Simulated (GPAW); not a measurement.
# The (100) face of bcc Rb (6-atom slab): surface electronic structure, part 2 of 2

Wanted: the bands by layer, the work function or ionisation potential, and valence spectra of the (100) face of bcc Rb (6-atom slab).

GPAW 26.7.0; DFT, PBEsol, PAW datasets of GPAW, plane waves, scalar-relativistic.

So far, work function, upper face (eV): step 2 (relaxing the atoms) 2.14.

## (3) Layer-resolved bands, DOS and potential

The main run: bands along the zone's path, each state's share in the top and middle regions, the DOS and the planar potential.

The input, run.py:

```python
import json
import numpy as np
from ase import Atoms
from ase.parallel import paropen
from gpaw import GPAW, PW, FermiDirac, Mixer, MixerDif, setup_paths

setup_paths.insert(0, '.')
atoms = Atoms(['Rb', 'Rb', 'Rb', 'Rb', 'Rb', 'Rb'],
              cell=[[5.605, 0.0, 0.0], [0.0, 5.605, 0.0], [0.0, 0.0, 30.0125]],
              scaled_positions=[[1.0, 1.0, 0.733444], [0.5, 0.5, 0.640067], [1.0, 1.0, 0.546689], [0.5, 0.5, 0.453311], [1.0, 1.0, 0.359933], [0.5, 0.5, 0.266556]],
              pbc=(True, True, True))
params = dict(mode=PW(420),
              xc='PBEsol',
              kpts={'size': (8, 8, 1), 'gamma': True},
              occupations=FermiDirac(0.05),
              nbands=-28,
              maxiter=200,
              txt='gs.txt',
              mixer=Mixer(0.05, 8, 80))
atoms.calc = calc = GPAW(**params)
atoms.get_potential_energy()
ef = calc.get_fermi_level()
nk, ns = len(calc.get_ibz_k_points()), calc.get_number_of_spins()
out = dict(free=atoms.get_potential_energy(force_consistent=True), ef=ef, nel=calc.get_number_of_electrons(), cell=atoms.cell[:], frac=atoms.get_scaled_positions(wrap=False),
           eig=[[calc.get_eigenvalues(k, s) for k in range(nk)] for s in range(ns)], forces=atoms.get_forces(apply_constraint=False))
out['v'] = calc.get_electrostatic_potential().mean(axis=(0, 1))
out['site_potential'] = calc.get_atomic_electrostatic_potentials()
dos = calc.dos(shift_fermi_level=False)
e = ef + np.arange(-30, 12, 0.05)
out['e'], out['dos'] = e - ef, dos.raw_dos(e, width=0.15)
kpts = [[0.5, 0.5, 0.0], [0.475, 0.475, 0.0], [0.45, 0.45, 0.0], [0.425, 0.425, 0.0], ..., [0.5, 0.464286, 0.0]]  # list cut here
bands = calc.fixed_density(kpts=kpts, symmetry='off', txt='bands.txt', convergence={'bands': -7})
out['band_e'] = [[bands.get_eigenvalues(k, s) for k in range(len(kpts))] for s in range(ns)]
bands.write('bands.gpw', mode='all')
with paropen('out.json', 'w') as f:
    json.dump(out, f, default=lambda a: a.tolist())
```

Run with:

```sh
> gpaw-setup -f PBEsol Rb > setup.log
> OMP_NUM_THREADS=1 mpirun -n 4 gpaw python run.py > run.log
```

The log of the run:

```text
__  _  _
 | _ |_)|_||  |
 |__||  | ||/\| - 26.7.0

units:  Angstrom and eV
cores:  4
OpenMP: True

Versions:

Paths:

Git-hashes:

OMP_NUM_THREADS: 1

Environment variables:
  GPAW_CPUPY:          False
  GPAW_DEBUG:          False
  GPAW_MPI_BACKEND:    cgpaw
  GPAW_MPI_OPTIONS:    None
  GPAW_NO_C_EXTENSION: False
  GPAW_NO_GPU_MPI:     False
  GPAW_TRACE:          False
  GPAW_USE_GPUS:       False

Input parameters:
  mode=PW(ecut=420.0),
  kpts=MonkhorstPack(size=(8, 8, 1), gamma=True),
  maxiter=200,
  mixer=Pulay(name='pulay', nmaxold=8, beta=0.05, weight=80, sigma=0.015, g_ss=None),
  nbands=-28,
  occupations=Occupations(name='fermi-dirac', width=0.05, fixmagmom=False),
  xc=XC(name='PBEsol')

Diagonalizing LCAO Hamiltonian
Converting LCAO to pw mode
    .-------------.
   /|             |
  / |             |
 *  |             |
 |  |             |
 |  |             |
 |  |             |
 |  |             |
 |  |             |
 |  |             |
 |  |             |
 |  |             |
 |  |             |
 Rb |             |
 |  |             |
 |  |    Rb       |
 |  |             |
 |  |             |
 |  |             |
 |  |             |
 Rb |             |
 |  |             |
 |  |    Rb       |
 |  |             |
 |  |             |
 |  |             |
 |  |             |
 Rb |             |
 |  |             |
 |  |    Rb       |
 |  |             |
 |  |             |
 |  |             |
 |  |             |
 |  |             |
 |  |             |
 |  |             |
 |  .-------------.
 | /             /
 |/             /
 *-------------*

Atoms  # Å, Bohr magnetons
|   | symbol |        x |        y |         z |    initial magnetic moments |
|---|--------|----------|----------|-----------|-----------------------------|
| 0 |     Rb | 5.605000 | 5.605000 | 22.012488 | ( 0.0000,  0.0000,  0.0000) |
| 1 |     Rb | 2.802500 | 2.802500 | 19.210011 | ( 0.0000,  0.0000,  0.0000) |
| 2 |     Rb | 5.605000 | 5.605000 | 16.407504 | ( 0.0000,  0.0000,  0.0000) |
| 3 |     Rb | 2.802500 | 2.802500 | 13.604996 | ( 0.0000,  0.0000,  0.0000) |
| 4 |     Rb | 5.605000 | 5.605000 | 10.802489 | ( 0.0000,  0.0000,  0.0000) |
| 5 |     Rb | 2.802500 | 2.802500 |  8.000012 | ( 0.0000,  0.0000,  0.0000) |

Unit cell  # Å
| periodic |        x |        y |         z |   lengths |    angles |
|----------|----------|----------|-----------|-----------|-----------|
|      yes | 5.605000 | 0.000000 |  0.000000 |  5.605000 | 90.000000 |
|      yes | 0.000000 | 5.605000 |  0.000000 |  5.605000 | 90.000000 |
|      yes | 0.000000 | 0.000000 | 30.012500 | 30.012500 | 90.000000 |

Number of symmetries: 8
Symmetry operations  # r_c * U_cc + t_c -> r_c
|   | kind |            matrix            |
|---|------|------------------------------|
| 0 |  E   |  1, 0, 0,  0, 1, 0,  0, 0, 1 |
| 1 |  σ   |  1, 0, 0,  0,-1, 0,  0, 0, 1 |
| 2 |  σ   |  0, 1, 0,  1, 0, 0,  0, 0, 1 |
| 3 |  C4  |  0, 1, 0, -1, 0, 0,  0, 0, 1 |
| 4 |  C4  |  0,-1, 0,  1, 0, 0,  0, 0, 1 |
| 5 |  σ   |  0,-1, 0, -1, 0, 0,  0, 0, 1 |
| 6 |  σ   | -1, 0, 0,  0, 1, 0,  0, 0, 1 |
| 7 |  C2  | -1, 0, 0,  0,-1, 0,  0, 0, 1 |

BZ-sampling:
  Number of BZ points: 64
  Number of IBZ points: 15

  Monkhorst-Pack size: [8, 8, 1]
  Monkhorst-Pack shift: [0.0625, 0.0625, 0.0]

K-points  # in reciprocal-cell coordinates
|     |                                coordinates |     weight |
|-----|--------------------------------------------|------------|
|   0 | (  0.00000000,   0.00000000,   0.00000000) | 0.01562500 |
|   1 | (  0.12500000,   0.00000000,   0.00000000) | 0.06250000 |
|   2 | (  0.12500000,   0.12500000,   0.00000000) | 0.06250000 |
|   3 | (  0.25000000,   0.00000000,   0.00000000) | 0.06250000 |
|   4 | (  0.25000000,   0.12500000,   0.00000000) | 0.12500000 |
|   5 | (  0.25000000,   0.25000000,   0.00000000) | 0.06250000 |
|   6 | (  0.37500000,   0.00000000,   0.00000000) | 0.06250000 |
|   7 | (  0.37500000,   0.12500000,   0.00000000) | 0.12500000 |
|   8 | (  0.37500000,   0.25000000,   0.00000000) | 0.12500000 |
|   9 | (  0.37500000,   0.37500000,   0.00000000) | 0.06250000 |
| ... |                                            |            |
|  14 | (  0.50000000,   0.50000000,   0.00000000) | 0.01562500 |

Plane wave coefficients: 18462
Cutoff: 420.0 eV

Spin-components: 1 (collinear spins)
Bands:           55
Projectors:      30
Spin-degeneracy: 2
Datatype:        complex128

  Storage: CPU
  Wave functions: 243_526_800 bytes (60_881_700 per core)
  Projectors: 88_555_200 bytes (22_138_800 per core)

Parallelization:
  kpt:    4
  domain: 1
  band:   1

Density:
  Valence electrons: 54.0
  Components: 1
  Grid points: [ 27  27 144]
  Charge: 0.0  # |e|

Potential:
  Grid points: [ 27  27 144]

species:
  Rb:
    name:    Rubidium
    Z:       37.0
    valence: 9
    core:    28
    charge:  0.0  # [|e|]
    compensation charges:
      type: gauss
      rc: 0.38  # [Å]
      lmax: 2
    cutoffs:
      filter: 2.43  # [Å]
      core: 1.99  # [Å]
    projectors
    | kind |    occ | energy [eV] | rcut [Å] |
    |------|--------|-------------|----------|
    |   4s |  2.000 |     -31.891 |    1.376 |
    |   5s |  1.000 |      -2.222 |    1.376 |
    |   4p |  6.000 |     -15.981 |    1.270 |
    |    p |        |      11.231 |    1.270 |
    |    d |        |       0.000 |    1.217 |

    Using partial waves for Rb as LCAO basis

Reference energy: -486317.590318  # eV

eigensolver:
  PPCG
  Converge bands: occupied
  niter=2

density mixing:
  Pulay-Mixer
  Linear mixing parameters: 0.05
  Old densities: 8
  Fourier metric: weight=80, sigma=0.015

occupation numbers:
  Fermi-Dirac:
    width: 0.0500  # eV

poisson solver:
  ecut: 3360.0  # eV

xc functional:
  name: PBEsol with 2 nearest neighbor stencil

Initialization done in: 3.742 s

convergence criteria:
- Maximum [total energy] change in last 3 cyles: 0.0005 eV / valence electron
- Maximum integral of absolute [dens]ity change: 0.0001 electrons / valence electron
- Maximum integral of absolute [eigenst]ate change: 4e-08 eV^2 / valence electron
maximum number of iterations: 200

SCF iterations
|iter     |     time |      energy | eigst |  dens |
|---------|----------|-------------|-------|-------|
|iter:   1|       0s |   -5.999332 | +0.31 |       |
|iter:   2|       5s |   -6.279243 | -1.69 | -1.26 |
|iter:   3|      10s |   -5.854480 | -2.49 | -1.29 |
|iter:   4|      15s |   -5.631537 | -2.94 | -1.45 |
|iter:   5|      20s |   -5.518620 | -2.94 | -1.59 |
|iter:   6|      25s |   -5.510520 | -3.84 | -1.73 |
|iter:   7|      30s |   -5.524282c| -3.80 | -1.76 |
|iter:   8|      35s |   -5.533583c| -4.25 | -2.11 |
|iter:   9|      40s |   -5.524024c| -3.97 | -2.09 |
|iter:  10|      45s |   -5.523907c| -5.06 | -2.77 |
|iter:  11|      50s |   -5.523935c| -6.73 | -3.10 |
|iter:  12|      56s |   -5.524067c| -6.28 | -3.18 |
|iter:  13|      62s |   -5.524047c| -7.30 | -3.73 |
|iter:  14|      68s |   -5.524059c| -7.97c| -3.96 |
|iter:  15|      70s |   -5.524060c| -8.16c| -4.17c|

Converged in 15 steps
SCF loop duration: 74.819 s (4.988 s/step)
Energy contributions relative to reference atoms: (reference = -486317.590318)

Energy contributions:
  Kinetic:           5.910060
  Coulomb:          -4.995110
  Zero:             -0.199706
  External:          0.000000
  Xc:               -6.216130
  Entropy:          -0.046347
  Spinorbit:         0.000000
  ----------------------------
  Free energy:      -5.547233
  Extrapolated:     -5.524060

dipole moment: (-64.323512, -64.323512, -0.000068)  # |e|*Ang

Fermi level: -0.206
Eigenvalues  # (at kpt = [0.000, 0.000, 0.000])
| band index |      eig [eV] | occ [0-2] |
|------------|---------------|-----------|
|          0 |       -29.349 |     2.000 |
|        ... |               |           |
|         20 |       -13.126 |     2.000 |
|         21 |       -13.122 |     2.000 |
|         22 |       -13.116 |     2.000 |
|         23 |       -13.116 |     2.000 |
|         24 |        -2.129 |     2.000 |
|         25 |        -1.785 |     2.000 |
|         26 |        -1.251 |     2.000 |
|         27 |        -0.588 |     1.999 |
|         28 |         0.077 |     0.007 |
|         29 |         0.665 |     0.000 |
|         30 |         1.102 |     0.000 |
|         31 |         1.225 |     0.000 |
|         32 |         1.331 |     0.000 |
|         33 |         1.365 |     0.000 |
|         34 |         1.802 |     0.000 |
|         35 |         2.123 |     0.000 |
|        ... |               |           |
|         54 |         3.869 |     0.000 |

No gap
No difference between direct/indirect transitions

Forces  # eV/Ang
|        x |       y |        z |
|----------|---------|----------|
| -0.00000 | 0.00000 | -0.00024 |  # Rb   0
|  0.00000 | 0.00000 | -0.00932 |  # Rb   1
|  0.00000 | 0.00000 |  0.01276 |  # Rb   2
| -0.00000 | 0.00000 | -0.01181 |  # Rb   3
|  0.00000 | 0.00000 |  0.00580 |  # Rb   4
|  0.00000 | 0.00000 |  0.00180 |  # Rb   5

Force computation time: 0.639  # s
```

The job ended after 6 min (4 MPI ranks of Intel Xeon Platinum 8488C (Sapphire Rapids), shared host).

Numbers from this step:

```
free energy               : -5.547 eV
Fermi energy              : -0.2058 eV
work function, upper face : 2.156 eV
work function, lower face : 2.156 eV
DOS at the Fermi level    : 5.509 states/eV/cell
```

A(k,E), total over k along the path and E. Zero: Fermi level.

Values in eV⁻¹, 12 rows by 16 columns, each cell a mean:
```
 6.6  5.2  5.5  7.1  8.0  8.3  8.8  9.3 10.1  9.8  9.7  9.6  7.4  4.9  4.5  6.3
 6.4  7.1  8.2  7.0  6.2  4.7  4.2  4.3  4.4  4.4  4.9  4.1  6.2  9.0  7.7  6.2
 9.9  8.0  6.7  5.1  3.9  2.8  2.8  2.7  3.8  4.5  3.5  3.7  3.6  4.0  7.5 10.2
 2.6  3.1  2.1  1.8  1.6  2.0  2.0  2.0  1.8  2.1  4.3  4.5  4.9  5.4  4.3  2.4
 0.1  0.3  1.7  2.4  2.0  1.3  1.3  1.3  1.7  2.4  2.1  1.9  1.4  0.3  0.1  0.1
 0.0  0.0  0.1  0.3  1.3  2.0  2.0  2.0  1.6  0.7  0.1  0.1  0.1  0.1  0.0  0.0
 0.0  0.0  0.0  0.0  0.0  0.1  0.1  0.1  0.1  0.0  0.0  0.0  0.0  0.0  0.0  0.0
 0.0  0.0  0.0  0.0  0.0  0.0  0.0  0.0  0.0  0.0  0.0  0.0  0.0  0.0  0.0  0.0
 0.0  0.0  0.0  0.0  0.0  0.0  0.0  0.0  0.0  0.0  0.0  0.0  0.0  0.0  0.0  0.0
 0.0  0.0  0.0  0.0  0.0  0.0  0.0  0.0  0.0  0.0  0.0  0.0  0.0  0.0  0.0  0.0
 0.0  0.0  0.0  0.0  0.0  0.0  0.0  0.0  0.0  0.0  0.0  0.0  0.0  0.0  0.0  0.0
 0.0  0.0  0.0  0.0  0.0  0.0  0.0  0.0  0.0  0.0  0.0  0.0  0.0  0.0  0.0  0.0
```
Columns: k along the path (Å⁻¹) from 0 to 1.91; rows upwards: E (eV) from -7.7 to 3.18.

A(k,E), top over k along the path and E. Zero: Fermi level.

Ten even steps from '_' (0.00 eV⁻¹) to '@' (3.41 eV⁻¹), each cell a mean:
```
::..::==++----==========--====++**++++**++====------==--..::
@@@@**==--==++==----::::::::::::::::::::==++==++**==--++%%@@
========++==----::..............::--==----::----==++**++====
====++++====--====------------==--::::::::::::::----==++====
**++==----::::..................::::::------------::--====**
....::................______..............____..::::--::::::
______..............____________......::::------::::..______
________........____..........____............______________
____________..........................______________________
__________________......__......____________________________
____________________________________________________________
____________________________________________________________
____________________________________________________________
____________________________________________________________
____________________________________________________________
____________________________________________________________
____________________________________________________________
____________________________________________________________
____________________________________________________________
____________________________________________________________
____________________________________________________________
____________________________________________________________
```
Columns: k along the path (Å⁻¹) from 0 to 1.91; rows upwards: E (eV) from -7.7 to 3.18.

A(k,E), middle over k along the path and E. Zero: Fermi level.

Values in eV⁻¹, 12 rows by 16 columns, each cell a mean:
```
0.62 0.40 0.37 0.74 0.98 1.15 1.36 1.46 1.52 1.39 1.33 1.40 0.96 0.45 0.40 0.61
0.71 0.92 1.18 0.97 0.78 0.45 0.40 0.41 0.46 0.44 0.55 0.55 0.95 1.34 0.95 0.69
1.61 1.30 1.03 0.84 0.66 0.50 0.51 0.49 0.61 0.68 0.43 0.43 0.40 0.52 1.30 1.64
0.59 0.55 0.32 0.24 0.14 0.20 0.20 0.21 0.18 0.29 0.70 0.65 0.79 0.89 0.69 0.56
0.02 0.06 0.30 0.36 0.28 0.26 0.25 0.26 0.27 0.35 0.34 0.50 0.40 0.06 0.02 0.02
0.01 0.01 0.01 0.08 0.28 0.30 0.29 0.30 0.30 0.17 0.02 0.01 0.01 0.01 0.01 0.01
0.00 0.00 0.00 0.01 0.01 0.01 0.01 0.01 0.01 0.01 0.00 0.00 0.00 0.00 0.00 0.00
0.00 0.00 0.00 0.00 0.00 0.00 0.00 0.00 0.00 0.00 0.00 0.00 0.00 0.00 0.00 0.00
0.00 0.00 0.00 0.00 0.00 0.00 0.00 0.00 0.00 0.00 0.00 0.00 0.00 0.00 0.00 0.00
0.00 0.00 0.00 0.00 0.00 0.00 0.00 0.00 0.00 0.00 0.00 0.00 0.00 0.00 0.00 0.00
0.00 0.00 0.00 0.00 0.00 0.00 0.00 0.00 0.00 0.00 0.00 0.00 0.00 0.00 0.00 0.00
0.00 0.00 0.00 0.00 0.00 0.00 0.00 0.00 0.00 0.00 0.00 0.00 0.00 0.00 0.00 0.00
```
Columns: k along the path (Å⁻¹) from 0 to 1.91; rows upwards: E (eV) from -7.7 to 3.18.

Peaks of A(k,E) at the labelled points: for each region the eleven nearest the zero at most, each over 6 % of that point's highest, and the highest may be left out; weight and spread sum the levels within three half widths or 0.3 eV, so near peaks share levels. Peaks of the spectral function, the first 40 of 93 rows:

```tsv
point	weight on	E (eV)	A (1/eV)	weight near the peak	rms spread of levels (eV)
M	total	0.34	13.2	2	0
M	total	0.7	15.58	6	0.105
M	total	0.82	16.8	6	0.105
M	total	0.96	16.02	10	0.198
M	total	1.2	24.89	6	0.112
M	total	1.58	13.46	2	0
M	total	2.02	13.38	2	0
M	total	2.34	25.77	6	0.087
M	total	2.52	14.83	6	0.087
M	total	3.1	12.94	2	0
M	top	0.34	0.75	0.104	0
M	top	0.7	2.329	0.679	0.12
M	top	0.96	2.142	1.649	0.2
M	top	1.2	5.862	1.234	0.097
M	top	1.58	2.798	0.413	0
M	top	2.02	3.359	0.495	0
M	top	2.34	9.206	1.942	0.08
M	top	2.52	3.809	1.942	0.08
M	top	3.1	2.487	0.381	0
M	middle	0.34	3.403	0.528	0
M	middle	0.82	4.044	0.748	0.058
M	middle	1.2	5.331	0.935	0.06
M	middle	1.58	0.883	0.115	0
M	middle	2.02	2.56	0.405	0
M	middle	2.34	0.722	0.344	0.08
M	middle	2.52	1.741	0.344	0.08
M	middle	3.1	2.109	0.329	0
Γ	total	-1.92	6.516	1	0
Γ	total	-1.58	6.586	1	0
Γ	total	-1.04	6.449	1	0
Γ	total	-0.38	6.489	1	0
Γ	total	0.28	6.522	1	0
Γ	total	0.88	6.488	1	0
Γ	total	1.32	7.887	4	0.102
Γ	total	1.44	9.321	4	0.102
Γ	total	1.56	12.64	4	0.102
Γ	total	2	6.804	1	0
Γ	total	2.32	6.861	1	0
Γ	top	-1.92	0.423	0.061	0
Γ	top	-1.58	1.209	0.185	0
```

The planar mean, electrostatic potential oscillates, so the rows of the table below give means over windows of 2.81 Å about each position, cut where the curve ends. Its maxima inside the range that stand out by 2 % of the span (Å: eV): 9.4: 0.962, 12.2: 0.953, 15.0: 0.945, 17.8: 0.953, 20.6: 0.961. Its minima: 8.0: -5.11, 10.8: -4.93, 13.7: -4.95, 16.4: -4.95, 19.2: -4.93, 22.0: -5.11.

From the Fermi level. Planar mean, electrostatic potential against z; means over each step:

```tsv
z (Å)	planar mean, electrostatic potential (eV)
1.41	2.16
4.21	2.11
7.02	-0.657
9.83	-1.25
12.64	-1.26
15.45	-1.26
18.27	-1.24
21.07	-1.30
23.88	1.29
26.69	2.14
29.50	2.16
```

The DOS has structure finer than the step of the table below, so its rows give means over 0.5 eV, whole bins alone (the curve runs from -14.7 to 2.9 eV). Peaks (eV: height): -13.00: 81.0.

DOS against E, zero at the Fermi level; means over each step:

```tsv
E (eV)	DOS (states/eV/cell)
-14.0	2.0e-4
-13.5	11.7
-13.0	57.4
-12.5	2.93
-12.0	0
-11.5	0
-11.0	0
-10.5	0
-10.0	0
-9.5	0
-9.0	0
-8.5	0
-8.0	0
-7.5	0
-7.0	0
-6.5	0
-6.0	0
-5.5	0
-5.0	0
-4.5	0
-4.0	0
-3.5	0
-3.0	0
-2.5	2.5e-4
-2.0	0.385
-1.5	1.78
-1.0	3.08
-0.5	4.24
0.0	5.68
0.5	6.59
1.0	10.4
1.5	12.6
2.0	12.6
2.5	15.6
```

Electrostatic potential energy averaged over the atom's compensation charge by atom:

```tsv
atom	electrostatic potential energy averaged over the atom's compensation charge (eV)
Rb1	-102
Rb2	-102
Rb3	-102
Rb4	-102
Rb5	-102
Rb6	-102
```

States with weight above 0.08 nearest the zero at M of the zone, within the window kept, -1.9 to 3.3 eV (levels that the program groups as degenerate share a row):

```tsv
E (eV)	weight, total	weight, top	weight, middle
0.34	2.00	0.10	0.53
0.70	2.00	0.33	0.10
0.82	2.00	0.09	0.59
0.96	2.00	0.27	0.06
1.18	2.00	0.58	0.36
1.21	2.00	0.39	0.51
1.59	2.00	0.41	0.12
2.01	2.00	0.49	0.41
2.33	2.00	0.70	0.05
2.35	2.00	0.75	0.03
```

States with weight above 0.08 nearest the zero at Γ of the zone, within the window kept, -1.9 to 3.3 eV (levels that the program groups as degenerate share a row):

```tsv
E (eV)	weight, total	weight, top	weight, middle
-1.92	1.00	0.06	0.27
-1.58	1.00	0.18	0.02
-1.04	1.00	0.26	0.23
-0.38	1.00	0.26	0.06
0.28	1.00	0.21	0.14
0.87	1.00	0.14	0.18
1.31	1.00	0.06	0.27
1.43	1.00	0.26	0.02
1.54	1.00	0.27	0.07
1.57	1.00	0.18	0.02
```

States with weight above 0.08 nearest the zero at X of the zone, within the window kept, -1.9 to 3.3 eV (levels that the program groups as degenerate share a row):

```tsv
E (eV)	weight, total	weight, top	weight, middle
-0.54	2.00	0.11	0.60
-0.27	2.00	0.34	0.06
0.12	2.00	0.47	0.47
0.83	2.00	0.60	0.15
1.32	2.00	0.42	0.33
1.82	2.00	0.41	0.30
2.31	2.00	0.58	0.16
2.64	4.00	0.51	0.78
2.84	2.00	0.21	0.26
3.12	2.00	0.64	0.26
```

The largest force component on a free atom is 0.009 eV/Å, so the atoms are at rest for these settings too.

## (4) Results

```
work function          : 2.16 eV
states held at the top : 2.35 eV at M (38 % on each face)
```

The Fermi level of the (100) face of bcc Rb (6-atom slab) lies 2.16 eV below the vacuum. 1 level of weight over 0.3 between −3.0 and 3.0 eV at the labelled points keeps to the outer layers (over 36 % in the top region, under 6 % in the middle), as surface states do (in so thin a slab a quantum-well level with a node in the middle can look the same); it lies at 2.35 eV (M), an empty state that only inverse or two-photon photoemission would see. Small or evenly spaced maxima in the DOS and spectra can be ripples of the k-mesh or the slab's few quantum-well levels.

[Logs are printed without paths, hosts, clocks, repeated set-up lines and the standing remarks that a program may print on its own settings, such as how far it seeks lower states.]

[Hosts, paths, dates, database ids (printed as entryN), source tags and the programs' standing remarks are cut or masked in the printed files.]

[Maps of the electrostatic potential energy from the unnamed code leave out the sawtooth potential of an applied field or a dipole correction, so their vacuum need not be flat; work functions include it.]
